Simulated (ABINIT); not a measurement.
# A GW chain in ABINIT: ZrSe2 (P-3m1)

Wanted: ground state, empty states, screening and self-energy for ZrSe2 (P-3m1).

Main program and level: ABINIT 10.8.3; PBE and many-body steps on it, plane waves.

**Experimental background.**

- Gap 1.2 eV: fundamental indirect gap, quoted from earlier experiment; bulk crystal (quoted in “Stress-Tuned Optical Transitions in Layered 1T-MX2 (M= Hf, Zr, Sn; X= S, Se) Crystals”, 2022, arxiv:2210.12074).

Report form: the programs' logs are mostly left out.

## (1) The starting structure

Symmetry: P-3m1, No. 164, trigonal system. Conventional cell: a = 3.766 Å, b = 3.766 Å, c = 6.150 Å, α = 90.00°, β = 90.00°, γ = 120.00°. Zr has 6 Se at 2.69 Å nearest. Nearest to Se lie 3 Zr at 2.69 Å. Farther neighbours and most contacts between anions are not listed.

 The runs that relaxed it are not among those shown.

## (2) Ground state

This step: ABINIT 10.8.3; DFT, PBE, plane waves, norm-conserving pseudopotentials.

The ground-state density comes first.

run.abi

```
acell 3*1.0 Angstrom
rprim 
  3.765999999623 0.000000000087 0.000000000000
  -1.882999999887 3.261451670282 0.000000000000
  0.000000000000 0.000000000000 6.150000000000
ntypat 2
znucl 40 34
natom 3
typat 1 2 2
xred 
  -0.000000000000 -0.000000000000 0.000000000000
  0.666666666667 0.333333333333 0.741954167904
  0.333333333333 0.666666666667 0.258045832096
pp_dirpath "pseudos"
pseudos "Zr.upf, Se.upf"
ecut 39
ngkpt 6 6 4
nshiftk 1
shiftk 0 0 0
kptopt 1
chksymbreak 0
nband 27
occopt 1
tolvrs 1e-10
nstep 60
prtwf 0
optforces 0
optstress 0
indata_prefix "in"
outdata_prefix "out"
tmpdata_prefix "tmp"
```

Launch:

```console
> OMP_NUM_THREADS=1 mpirun -n 8 abinit run.abi > log
```

The job ended after 28 s (8 MPI ranks of Arm Neoverse V1, shared host; peak memory 0.76 GiB).

Numbers from this step:

```yaml
total_energy: -7979.4720 eV
gap: 0.1902 eV
k_of_the_valence_top: 0, 0, 0
k_of_the_conduction_bottom: 0.5, 0, 0.5
least_direct_gap: 1.017 eV
```

The gap is indirect, with the least direct gap 0.83 eV higher.

## (3) Bands along the symmetry lines

Levels along a band path, at the cheap level, show where the edges lie and whether the meshes to come will hold them.

run.abi

```
acell 3*1.0 Angstrom
rprim 
  3.765999999623 0.000000000087 0.000000000000
  -1.882999999887 3.261451670282 0.000000000000
  0.000000000000 0.000000000000 6.150000000000
ntypat 2
znucl 40 34
natom 3
typat 1 2 2
xred 
  -0.000000000000 -0.000000000000 0.000000000000
  0.666666666667 0.333333333333 0.741954167904
  0.333333333333 0.666666666667 0.258045832096
pp_dirpath "pseudos"
pseudos "Zr.upf, Se.upf"
ecut 39
iscf -2
irdden 1
kptopt 0
nkpt 75
kpt 
  0.00000000 0.00000000 0.00000000
  0.06250000 0.00000000 0.00000000
  0.12500000 0.00000000 0.00000000
  0.18750000 0.00000000 0.00000000
  0.25000000 0.00000000 0.00000000
  0.31250000 0.00000000 0.00000000
  0.37500000 0.00000000 0.00000000
  0.43750000 0.00000000 0.00000000
  0.50000000 0.00000000 0.00000000
  0.47916667 0.04166667 0.00000000
  0.45833333 0.08333333 0.00000000
  0.43750000 0.12500000 0.00000000
  0.41666666 0.16666666 0.00000000
  0.39583333 0.20833333 0.00000000
  0.37500000 0.25000000 0.00000000
  0.35416666 0.29166666 0.00000000
  0.33333333 0.33333333 0.00000000
  0.29166666 0.29166666 0.00000000
  0.25000000 0.25000000 0.00000000
  0.20833333 0.20833333 0.00000000
  0.16666666 0.16666666 0.00000000
  0.12500000 0.12500000 0.00000000
  0.08333333 0.08333333 0.00000000
  0.04166667 0.04166667 0.00000000
  0.00000000 0.00000000 0.00000000
  0.00000000 0.00000000 0.06250000
  0.00000000 0.00000000 0.12500000
  0.00000000 0.00000000 0.18750000
  0.00000000 0.00000000 0.25000000
  0.00000000 0.00000000 0.31250000
  0.00000000 0.00000000 0.37500000
  0.00000000 0.00000000 0.43750000
  0.00000000 0.00000000 0.50000000
  0.06250000 0.00000000 0.50000000
  0.12500000 0.00000000 0.50000000
  0.18750000 0.00000000 0.50000000
  0.25000000 0.00000000 0.50000000
  0.31250000 0.00000000 0.50000000
  0.37500000 0.00000000 0.50000000
  0.43750000 0.00000000 0.50000000
  0.50000000 0.00000000 0.50000000
  0.47916667 0.04166667 0.50000000
  0.45833333 0.08333333 0.50000000
  0.43750000 0.12500000 0.50000000
  0.41666666 0.16666666 0.50000000
  0.39583333 0.20833333 0.50000000
  0.37500000 0.25000000 0.50000000
  0.35416666 0.29166666 0.50000000
  0.33333333 0.33333333 0.50000000
  0.29166666 0.29166666 0.50000000
  0.25000000 0.25000000 0.50000000
  0.20833333 0.20833333 0.50000000
  0.16666666 0.16666666 0.50000000
  0.12500000 0.12500000 0.50000000
  0.08333333 0.08333333 0.50000000
  0.04166667 0.04166667 0.50000000
  0.00000000 0.00000000 0.50000000
  0.50000000 0.00000000 0.50000000
  0.50000000 0.00000000 0.43750000
  0.50000000 0.00000000 0.37500000
  0.50000000 0.00000000 0.31250000
  0.50000000 0.00000000 0.25000000
  0.50000000 0.00000000 0.18750000
  0.50000000 0.00000000 0.12500000
  0.50000000 0.00000000 0.06250000
  0.50000000 -0.00000000 0.00000000
  0.33333333 0.33333333 0.50000000
  0.33333333 0.33333333 0.43750000
  0.33333333 0.33333333 0.37500000
  0.33333333 0.33333333 0.31250000
  0.33333333 0.33333333 0.25000000
  0.33333333 0.33333333 0.18750000
  0.33333333 0.33333333 0.12500000
  0.33333333 0.33333333 0.06250000
  0.33333333 0.33333333 0.00000000
istwfk *1
nband 29
nbdbuf 2
tolwfr 1e-08
nstep 40
prtwf 0
prtvol 0
indata_prefix "in"
outdata_prefix "out"
tmpdata_prefix "tmp"
```

Run time: 43 s. Hardware: 8 MPI ranks; peak memory 0.74 GiB; 5.8 min of CPU time.

Numbers from this step:

| Property | Result |
| --- | --- |
| gap | 0.1902 eV |
| k of the valence top | 0, 0, 0 |
| k of the conduction bottom | 0.5, 0, 0.5 |
| least direct gap | 1.017 eV |

The gap is 0.190 eV, as in the run before at this level.

Electronic bands along the path, in eV, zero at the top of the highest filled band:

```tsv
point	band 19	band 20	band 21	band 22	band 23	band 24	band 25	band 26
Γ	-2.67	-0.04	-0.04	0.00	1.02	1.02	1.38	4.12
halfway	-2.78	-2.46	-1.12	-0.77	0.75	2.07	2.18	4.22
M	-2.79	-2.49	-2.30	-1.40	0.41	2.54	2.92	4.71
halfway	-2.63	-2.51	-2.49	-1.90	1.29	2.50	2.69	4.12
K	-3.65	-2.40	-2.40	-1.82	1.75	2.56	2.56	3.98
halfway	-3.14	-2.40	-1.89	-0.84	1.16	1.92	2.54	3.60
Γ	-2.67	-0.04	-0.04	0.00	1.02	1.02	1.38	4.12
halfway	-2.64	-1.12	-0.14	-0.14	1.00	1.00	1.72	4.35
A	-2.61	-2.29	-0.25	-0.25	0.99	0.99	1.84	4.58
halfway	-2.50	-2.31	-1.15	-1.08	0.72	2.16	2.61	3.65
L	-2.71	-2.65	-1.01	-1.01	0.19	2.53	2.90	4.31
halfway	-2.70	-2.64	-1.98	-1.42	0.93	2.45	2.59	4.12
H	-3.39	-2.54	-2.09	-2.09	1.80	2.07	2.07	4.88
halfway	-2.55	-2.03	-1.91	-1.13	1.39	1.56	2.84	3.83
A	-2.61	-2.29	-0.25	-0.25	0.99	0.99	1.84	4.58
jump to L	-2.71	-2.65	-1.01	-1.01	0.19	2.53	2.90	4.31
halfway	-2.64	-2.61	-1.63	-1.19	0.35	2.53	2.91	4.62
M	-2.79	-2.49	-2.30	-1.40	0.41	2.54	2.92	4.71
jump to H	-3.39	-2.54	-2.09	-2.09	1.80	2.07	2.07	4.88
halfway	-3.67	-2.24	-2.24	-2.13	1.78	2.29	2.29	4.42
K	-3.65	-2.40	-2.40	-1.82	1.75	2.56	2.56	3.98
```

## (4) Empty states on the mesh, 3×3×2 mesh, 227 bands

The sums over transitions need many empty states on a uniform mesh; this step solves for them.

run.abi

```
acell 3*1.0 Angstrom
rprim 
  3.765999999623 0.000000000087 0.000000000000
  -1.882999999887 3.261451670282 0.000000000000
  0.000000000000 0.000000000000 6.150000000000
ntypat 2
znucl 40 34
natom 3
typat 1 2 2
xred 
  -0.000000000000 -0.000000000000 0.000000000000
  0.666666666667 0.333333333333 0.741954167904
  0.333333333333 0.666666666667 0.258045832096
pp_dirpath "pseudos"
pseudos "Zr.upf, Se.upf"
ecut 39
ngkpt 3 3 2
nshiftk 1
shiftk 0 0 0
kptopt 1
chksymbreak 0
irdden 1
istwfk *1
nband 227
prtvol 0
optdriver 6
gwr_task "HDIAGO"
paral_kgb 0
occopt 1
indata_prefix "in"
outdata_prefix "out"
tmpdata_prefix "tmp"
```

Wall time 2.3 min (8 MPI ranks); peak memory 14 GiB.

Numbers from this step:

| Property | Result |
| --- | --- |
| gap | 0.4718 eV |
| k of the valence top | 0, 0, 0 |
| k of the conduction bottom | 0.3333, 0, 0.5 |
| least direct gap | 1.017 eV |
| k points computed | 6 |
| lowest point of the top converged band, above the valence top | 98.2936 eV |

On this mesh the gap is 0.472 eV. The earlier step found 0.190 eV, so this mesh misses an edge.

## (5) Screening, 3×3×2 mesh, 219 bands, screening to 163.3 eV

The RPA dielectric matrix is built and inverted for each q.

This step: RPA screening on PBE, plane waves, norm-conserving pseudopotentials.

Edit run.abi of step 4 so:

```diff
@@ -21,10 +21,11 @@
 chksymbreak 0
-irdden 1
 istwfk *1
-nband 227
-prtvol 0
-optdriver 6
-gwr_task "HDIAGO"
-paral_kgb 0
 occopt 1
+irdwfk 1
+optdriver 3
+nband 219
+ecuteps 6
+inclvkb 2
+awtr 1
+symchi 1
 indata_prefix "in"
```

Elapsed: 37 s, on 8 MPI ranks; peak memory 1.9 GiB; 4.9 min of CPU time.

Numbers from this step:

```
ε∞ with local fields, on this mesh, along the program's q direction : 33.17
the same without local fields                                       : 38.27
plasma frequency                                                    : 28.34 eV
plane waves in the screening matrix                                 : 373
```

Local fields lower ε∞ by 13 %. On a Γ-centred mesh this coarse the value itself is usually too large, while a short band sum pulls it down.

## (6) Self-energy, 3×3×2 mesh, 219 bands, screening to 163.3 eV

The self-energy is evaluated for the states that the input lists, and the levels follow from it, in one-shot runs by the linearised quasiparticle equation.

This step: G0W0 on PBE, plane waves, norm-conserving pseudopotentials.

Edit run.abi of step 5 so:

```diff
@@ -24,8 +24,17 @@
 irdwfk 1
-optdriver 3
+optdriver 4
 nband 219
+gwcalctyp 0
+ecutsigx 39
+symsigma 1
+nkptgw 2
+kptgw 
+  0.0000000000 0.0000000000 0.0000000000
+  0.3333333333 0.0000000000 0.5000000000
+bdgw 
+  20 24
+  21 24
 ecuteps 6
-inclvkb 2
-awtr 1
-symchi 1
+irdscr 1
+ppmodel 1
 indata_prefix "in"
```

Wall time 18 s (8 MPI ranks); peak memory 1.8 GiB; 2.4 min of CPU time.

Numbers from this step:

```yaml
g0w0_gap_on_the_points_computed: 1.731 eV
starting_gap_on_the_mesh: 0.4718 eV
k_of_the_valence_top: 0, 0, 0
k_of_the_conduction_bottom: 0.3333, 0, 0.5
z_at_the_valence_top: 0.788
z_at_the_conduction_bottom: 0.788
least_direct_g0w0_gap_on_the_computed_points: 2.526 eV
```

The gap on the mesh goes from 0.47 eV to 1.73 eV, a correction of +1.26 eV. The start differs from the 0.19 eV found before because the two sample other k points.

Limits: finite bands, cutoff and mesh; exchange with frozen shells missing; no spin-orbit coupling; coarse k mesh. v1 is the top filled band, c1 the lowest empty one. Levels before and after the correction, in eV, zero at the valence-band top of each column:

```tsv
	conduction bottom	valence top
Kohn-Sham	0.47	0.00
G0W0	1.73	0.00
```

```tsv
	level	energy (eV)
Kohn-Sham	Γ v3-v2	-0.039
Kohn-Sham	Γ v1	0.000
Kohn-Sham	Γ c1-c2	1.017
Kohn-Sham	(0.333 0 0.5) v2	-1.216
Kohn-Sham	(0.333 0 0.5) v1	-1.104
Kohn-Sham	(0.333 0 0.5) c1	0.472
Kohn-Sham	(0.333 0 0.5) c2	2.391
G0W0	Γ v3-v2	-0.099
G0W0	Γ v1	0.000
G0W0	Γ c1-c2	2.526
G0W0	(0.333 0 0.5) v2	-1.159
G0W0	(0.333 0 0.5) v1	-1.030
G0W0	(0.333 0 0.5) c1	1.731
G0W0	(0.333 0 0.5) c2	3.844
```

## (7) Where the time went

Times are wall times on 8 MPI ranks of Arm Neoverse V1, shared host, good to a factor of about two.

```tsv
step	time	share	memory (GiB)
ground state	28 s	11 %	0.76
bands along the symmetry lines	43 s	16 %	0.74
empty states on the mesh	2.3 min	53 %	14
screening	37 s	14 %	1.9
self-energy	18 s	7 %	1.8
```

## (8) Results

- PBE gap: 0.19 eV, indirect
- G0W0 gap on the mesh: 1.73 eV
- G0W0 gap over the zone (rigid shift): 1.45 eV
- GW settings: 3×3×2 mesh, 219 bands, screening to 163.3 eV, Godby-Needs plasmon pole
- known limits: not at the basis limit; exchange with frozen shells missing; mesh may overstate the screening; no spin-orbit coupling; coarse k mesh

What this shows: G0W0 moves the gap on the mesh from 0.47 eV to 1.73 eV (+1.26 eV), with Z of 0.79 and 0.79 at the edges. The mesh misses the band edges by 0.28 eV in all; a rigid shift gives 1.45 eV for the zone. Local fields lower the RPA ε∞ on this mesh from 38.27 to 33.17; a Γ-centred mesh this coarse tends to raise both, most where the direct gap is narrow, while a short band sum lowers them. Only 2 of the mesh's irreducible points were corrected, so a valley elsewhere could overtake. The dearest step here is «empty states on the mesh». Against experiment, by G0W0@PBE: the gap of 1.45 eV lies +0.25 eV from the measured 1.2 eV (indirect, quoted 2022). The calculation has static nuclei and no excitons; a measured gap holds zero-point and thermal motion, which mostly lowers it. Bands and cutoff are finite, so the gap is not at the basis limit. The miss can reach some tenths of an eV and take either sign; the mesh is an error of its own. In the G0W0 run levels were corrected at 2 k points alone, so a gap called «on the mesh» is the least over those, and an edge elsewhere would be missed. A denser mesh or path gives a starting gap of 0.19 eV: the GW mesh misses a band edge, so its gaps are not the fundamental one. The 3×3×2 mesh is coarse for this cell, which bears on the long-range parts of exchange and screening. The norm-conserving file of at least one element keeps a d shell over frozen s and p shells of the same row. Exchange with those shells is missing from the self-energy, an error of 0.3 to 0.9 eV in cases checked, whose sign depends on which edge lies on those atoms. The RPA ε∞ on this mesh reaches over 25; with a narrow direct gap a coarse mesh can overstate it, and the correction is then too small. The many-body steps are scalar-relativistic: spin-orbit coupling is not in them.

[Paths, hosts, dates, memory and timing lines, banners, echoed tables and standing remarks are left out of the program output.]

[Logs are printed without paths, hosts, clocks, repeated set-up lines and the standing remarks that a program may print on its own settings, such as how far it seeks lower states.]

[Runs of the session that timed out or met a known fault of the program may be left out.]

[Hosts, paths, dates, database ids (printed as entryN), source tags and the programs' standing remarks are cut or masked in the printed files.]

[G0W0 gaps are taken among the corrected bands and points alone; a level outside them can change the order at an edge.]

[Where the unnamed code stands beside ABINIT at settings called matched, ABINIT's density can come from a denser mesh and the files from another edition; pairs whose starting gaps differed by over 0.03 eV were left out, so agreement reads better than it is.]
